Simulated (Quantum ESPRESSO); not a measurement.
**CrBr2: parallel and opposed starts**

Wanted: the moments of CrBr2 and the energy of each order that was tried.

Main program and level: Quantum ESPRESSO 7.5; PBE; plane waves with GBRV 1.5 PBE potentials, no spin-orbit coupling.

Report form: the programs' logs are mostly left out.

## Step 1: Starting point

Symmetry: P4_2/mnm, No. 136, tetragonal system. Conventional cell: a = 6.742 Å, b = 6.742 Å, c = 3.748 Å, α = 90.00°, β = 90.00°, γ = 90.00°. Nearest to Cr lie 6 Br at 2.55 to 3.03 Å. Nearest to Br lie 3 Cr at 2.55 to 3.03 Å. Farther neighbours and most contacts between anions are not listed.

The cell comes from Materials Project 2023-11-01, a database of computed structures, and need not be the stable phase.

## Step 2: Run 1 (ferro ++)

The signs are those of the starting moments on the seeded atoms, the atoms that are given a moment.

The input, pw.in:

```
&CONTROL
  calculation = 'scf'
  prefix = 'pwscf'
  outdir = './tmp'
  pseudo_dir = './pseudo'
  disk_io = 'nowf'
/
&SYSTEM
  ibrav = 0
  celldm(1) = 8
  nat = 6
  ntyp = 2
  ecutwfc = 40
  ecutrho = 280
  nbnd = 41
  occupations = 'smearing'
  smearing = 'fd'
  degauss = 0.00734986
  nspin = 2
  starting_magnetization(1) = 0.2143
  starting_magnetization(2) = 0
/
&ELECTRONS
  conv_thr = 1.2d-08
  electron_maxstep = 150
  mixing_beta = 0.3
/
ATOMIC_SPECIES
Cr     51.9961 cr_pbe_v1.5.uspp.F.UPF
Br     79.9040 br_pbe_v1.4.uspp.F.UPF
CELL_PARAMETERS alat
   1.5925636207234    0.0000000000000    0.0000000000000
   0.0000000000000    1.5925636207234    0.0000000000000
   0.0000000000000    0.0000000000000    0.8853510985489
ATOMIC_POSITIONS crystal
Cr      0.0000000000    0.0000000000    0.0000000000
Cr      0.5000000000    0.5000000000    0.5000000000
Br      0.3180190000    0.3180190000    0.0000000000
Br      0.6819810000    0.6819810000    0.0000000000
Br      0.1819810000    0.8180190000    0.5000000000
Br      0.8180190000    0.1819810000    0.5000000000
K_POINTS automatic
6 6 6 0 0 0
```

Launch:

```bash
$ OMP_NUM_THREADS=1 mpirun -n 2 pw.x -nk 2 -in pw.in > pw.out
```

Wall time 3.8 min (2 MPI ranks of Arm Neoverse V1, shared host); peak memory 0.71 GiB.

Spin moment in the atom's sphere by atom:

| atom | spin moment in the atom's sphere (μB) |
| --- | --- |
| Cr1 | 3.53 |
| Cr2 | 3.53 |
| Br3 | -0.02 |
| Br4 | -0.02 |
| Br5 | -0.02 |
| Br6 | -0.02 |

This step gave:

```
smearing term TS       : 0.02030 eV
magnetization          : 8 μB
absolute magnetization : 8.422 μB
final state            : ferromagnetic
```

## Step 3: Run 2 (antiferro +−)

pw.in: that of step 2 with these lines changed.

```diff
@@ -11,6 +11,6 @@
   nat = 6
-  ntyp = 2
+  ntyp = 3
   ecutwfc = 40
   ecutrho = 280
-  nbnd = 41
+  nbnd = 38
   occupations = 'smearing'
@@ -20,3 +20,4 @@
   starting_magnetization(1) = 0.2143
-  starting_magnetization(2) = 0
+  starting_magnetization(2) = -0.2143
+  starting_magnetization(3) = 0
 /
@@ -28,3 +29,4 @@
 ATOMIC_SPECIES
-Cr     51.9961 cr_pbe_v1.5.uspp.F.UPF
+Cr1    51.9961 cr_pbe_v1.5.uspp.F.UPF
+Cr2    51.9961 cr_pbe_v1.5.uspp.F.UPF
 Br     79.9040 br_pbe_v1.4.uspp.F.UPF
@@ -35,4 +37,4 @@
 ATOMIC_POSITIONS crystal
-Cr      0.0000000000    0.0000000000    0.0000000000
-Cr      0.5000000000    0.5000000000    0.5000000000
+Cr1     0.0000000000    0.0000000000    0.0000000000
+Cr2     0.5000000000    0.5000000000    0.5000000000
 Br      0.3180190000    0.3180190000    0.0000000000
```

It took 4.7 min on 2 MPI ranks; peak memory 0.78 GiB.

Spin moment in the atom's sphere by atom:

| atom | spin moment in the atom's sphere (μB) |
| --- | --- |
| Cr1 | 3.46 |
| Cr2 | -3.46 |
| Br3 | 0.04 |
| Br4 | 0.04 |
| Br5 | -0.04 |
| Br6 | -0.04 |

Numbers from this step:

```
smearing term TS       : 0.02580 eV
magnetization          : 0 μB
absolute magnetization : 8.187 μB
final state            : antiferromagnetic
```

## Step 4: Run 3, typed as no spin polarisation

pw.in: that of step 3 with these lines changed.

```diff
@@ -11,3 +11,3 @@
   nat = 6
-  ntyp = 3
+  ntyp = 2
   ecutwfc = 40
@@ -18,6 +18,2 @@
   degauss = 0.00734986
-  nspin = 2
-  starting_magnetization(1) = 0.2143
-  starting_magnetization(2) = -0.2143
-  starting_magnetization(3) = 0
 /
@@ -29,4 +25,3 @@
 ATOMIC_SPECIES
-Cr1    51.9961 cr_pbe_v1.5.uspp.F.UPF
-Cr2    51.9961 cr_pbe_v1.5.uspp.F.UPF
+Cr     51.9961 cr_pbe_v1.5.uspp.F.UPF
 Br     79.9040 br_pbe_v1.4.uspp.F.UPF
@@ -37,4 +32,4 @@
 ATOMIC_POSITIONS crystal
-Cr1     0.0000000000    0.0000000000    0.0000000000
-Cr2     0.5000000000    0.5000000000    0.5000000000
+Cr      0.0000000000    0.0000000000    0.0000000000
+Cr      0.5000000000    0.5000000000    0.5000000000
 Br      0.3180190000    0.3180190000    0.0000000000
```

Run time: 100 s. Hardware: 2 MPI ranks; peak memory 0.56 GiB.

Read from the output:

| Property | Result |
| --- | --- |
| smearing term TS | 0.5964 eV |
| final state | non-magnetic (no spin polarisation) |

## Step 5: What a mistake does

One input was spoiled on purpose, to see how the program answers.

The input, pw.in:

```
&CONTROL
  calculation = 'scf'
  prefix = 'pwscf'
  outdir = './tmp'
  pseudo_dir = './pseudo'
  disk_io = 'nowf'
/
&SYSTEM
  ibrav = 0
  nat = 6
  ntyp = 2
  ecutwfc = 40
  ecutrho = 280
  nbnd = 41
  occupations = 'smearing'
  smearing = 'fd'
  degauss = 0.00734986
  nspin = 2
  starting_magnetization(1) = 0.2143
  starting_magnetization(2) = 0
/
&ELECTRONS
  conv_thr = 1.2d-08
  electron_maxstep = 100
  mixing_beta = 0.3
/
ATOMIC_SPECIES
Cr     51.9961 missing.upf
Br     79.9040 br_pbe_v1.4.uspp.F.UPF
CELL_PARAMETERS angstrom
   6.7419870000    0.0000000000    0.0000000000
   0.0000000000    6.7419870000    0.0000000000
   0.0000000000    0.0000000000    3.7480610000
ATOMIC_POSITIONS crystal
Cr      0.0000000000    0.0000000000    0.0000000000
Cr      0.5000000000    0.5000000000    0.5000000000
Br      0.3180190000    0.3180190000    0.0000000000
Br      0.6819810000    0.6819810000    0.0000000000
Br      0.1819810000    0.8180190000    0.5000000000
Br      0.8180190000    0.1819810000    0.5000000000
K_POINTS automatic
6 6 6 0 0 0
```

It took 0.74 s on 2 MPI ranks; peak memory 0.05 GiB.

The input was rejected at the start.

The program's message: “readpp (1): file ./pseudo/missing.upf not found”

The fault put into the input: a potential file that isn't there.

## Step 6: Energies of the orders

An order is kept where moments of 0.15 μB or more survive with the typed signs; meshes match where a doubled cell samples the same k points as the first cell.

Orders:

```
               start        final state  typed order kept  energy over the lowest (meV a seeded atom)  largest site moment (μB)  net moment (μB a cell of the first run)  mesh matched  CPU time (s)
            ferro ++      ferromagnetic               yes                                           0                     3.534                                        8           yes         456.2
        antiferro +-  antiferromagnetic               yes                                        64.4                     3.463                                        0           yes           558
no spin polarisation       non-magnetic                 -                                        2218                         0                                        0           yes         199.6
```

## Step 7: Outcome

| Quantity | Value |
| --- | --- |
| lowest state found | ferromagnetic (from ferro ++) |
| largest site moment | 3.53 μB |
| next state with moments | antiferromagnetic, 64.4 meV a seeded atom higher |
| state without moments | 2218 meV a seeded atom higher |

In words: Forming the moments gains more than four times the spread of the orders, as local moments do. This is the lowest of 3 collinear or spinless starts, no proof of the ground state. Energies are free energies at an electronic temperature of 1160 K, which lowers moments and differences where the moments are itinerant. No Hubbard term acts here. In such compounds local and semilocal functionals without one often delocalise the d electrons, and can shrink or lose moments and miss the size, sign and order of the couplings.

[Logs and program files are shortened in this print: banners, set-up blocks, solver, clock and traceback lines can be left out without a mark of their own.]

[Logs are printed without paths, hosts, clocks, repeated set-up lines and the standing remarks that a program may print on its own settings, such as how far it seeks lower states.]

[Hosts, paths, dates, database ids (printed as entryN), source tags and the programs' standing remarks are cut or masked in the printed files.]

[Where a cell is said to come from a database of computed structures, the database is the Materials Project.]
